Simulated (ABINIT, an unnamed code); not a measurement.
KRb2ScF6 (Fm-3m), treated twice.

The structure is cubic, space group Fm-3m (No. 225). The conventional cell has a = 9.019 Å, b = 9.019 Å, c = 9.019 Å, α = 90.00°, β = 90.00°, γ = 90.00°. K has 6 F at 2.53 Å nearest. Rb has 12 F at 3.20 Å nearest. Nearest to Sc lie 6 F at 1.98 Å. Nearest to F lie 1 Sc at 1.98 Å and 1 K at 2.53 Å and 4 Rb at 3.20 Å. Farther neighbours and most contacts between anions are not listed.

```cif
data_structure
_symmetry_space_group_name_H-M 'P 1'
_symmetry_Int_Tables_number 1
_cell_length_a 6.3774
_cell_length_b 6.3774
_cell_length_c 6.3774
_cell_angle_alpha 60.000
_cell_angle_beta 60.000
_cell_angle_gamma 60.000
_cell_volume 183.41
loop_
_atom_site_label
_atom_site_type_symbol
_atom_site_fract_x
_atom_site_fract_y
_atom_site_fract_z
_atom_site_occupancy
K1 K 0.50000 0.50000 0.50000 1
Rb2 Rb 0.25000 0.25000 0.25000 1
Rb3 Rb 0.75000 0.75000 0.75000 1
Sc4 Sc 0.00000 0.00000 0.00000 1
F5 F 0.78000 0.22000 0.22000 1
F6 F 0.22000 0.78000 0.22000 1
F7 F 0.22000 0.78000 0.78000 1
F8 F 0.78000 0.22000 0.78000 1
F9 F 0.22000 0.22000 0.78000 1
F10 F 0.78000 0.78000 0.22000 1
```

The cell and positions come from the Crystallography Open Database and are kept as given unless a step says otherwise.

The first (ABINIT, G0W0 on LDA, norm-conserving files, 2×2×2 mesh, 193 bands, screening to 141.5 eV, Godby-Needs plasmon pole) moved the gap on the mesh from 6.25 eV to 9.83 eV.

Question: What gap does the second give (ABINIT, G0W0 on LDA, norm-conserving files, 2×2×2 mesh, 416 bands, screening to 217.7 eV, Godby-Needs plasmon pole)?

9.81 eV, that is −0.02 eV from the first. More bands and a higher cutoff deepen the correlation part, unequally for the two edges.

In the G0W0 run levels were corrected at 1 k point alone, so a gap called «on the mesh» is the least over those, and an edge elsewhere would be missed.

The 2×2×2 mesh is coarse for this cell, which bears on the long-range parts of exchange and screening.

Wall times in the study that this comes from, which may hold more runs than are used here (ABINIT, LDA, KRb2ScF6, 10 atoms, cutoff 36 Ha), on shared hosts:

| run | k-mesh | bands | screening cutoff | frequencies | hardware | wall time |
| --- | --- | --- | --- | --- | --- | --- |
| SCF | 4×4×4 | – | – | – | 8 MPI ranks of Intel Xeon 6975P-C (Granite Rapids) | 38 s |
| states at fixed density | 2×2×2 | 456 | – | – | 3 MPI ranks × 2 threads of Intel Xeon 6975P-C (Granite Rapids) | 5.6 min |
| screening | 2×2×2 | 193 | 5.2 Ha | plasmon pole | 8 MPI ranks of Intel Xeon 6975P-C (Granite Rapids) | 56 s |
| G0W0 self-energy | 2×2×2 | 193 | 5.2 Ha | plasmon pole | 8 MPI ranks of Intel Xeon 6975P-C (Granite Rapids) | 16 s |
| screening | 2×2×2 | 416 | 8 Ha | plasmon pole | 8 MPI ranks of Intel Xeon 6975P-C (Granite Rapids) | 3.1 min |
| G0W0 self-energy | 2×2×2 | 416 | 8 Ha | plasmon pole | 8 MPI ranks of Intel Xeon 6975P-C (Granite Rapids) | 2.4 min |

Each time is that of one step. Some steps read the files of earlier runs, which need not all be listed here.

[Paths, hosts, dates, memory and timing lines, banners, echoed tables and standing remarks are left out of the program output.]

[Logs are printed without paths, hosts, clocks, repeated set-up lines and the standing remarks that a program may print on its own settings, such as how far it seeks lower states.]

[Runs of the session that timed out or met a known fault of the program may be left out.]

[Hosts, paths, dates, database ids (printed as entryN), source tags and the programs' standing remarks are cut or masked in the printed files.]

[G0W0 gaps are taken among the corrected bands and points alone; a level outside them can change the order at an edge.]

[Where the unnamed code stands beside ABINIT at settings called matched, ABINIT's density can come from a denser mesh and the files from another edition; pairs whose starting gaps differed by over 0.03 eV were left out, so agreement reads better than it is.]
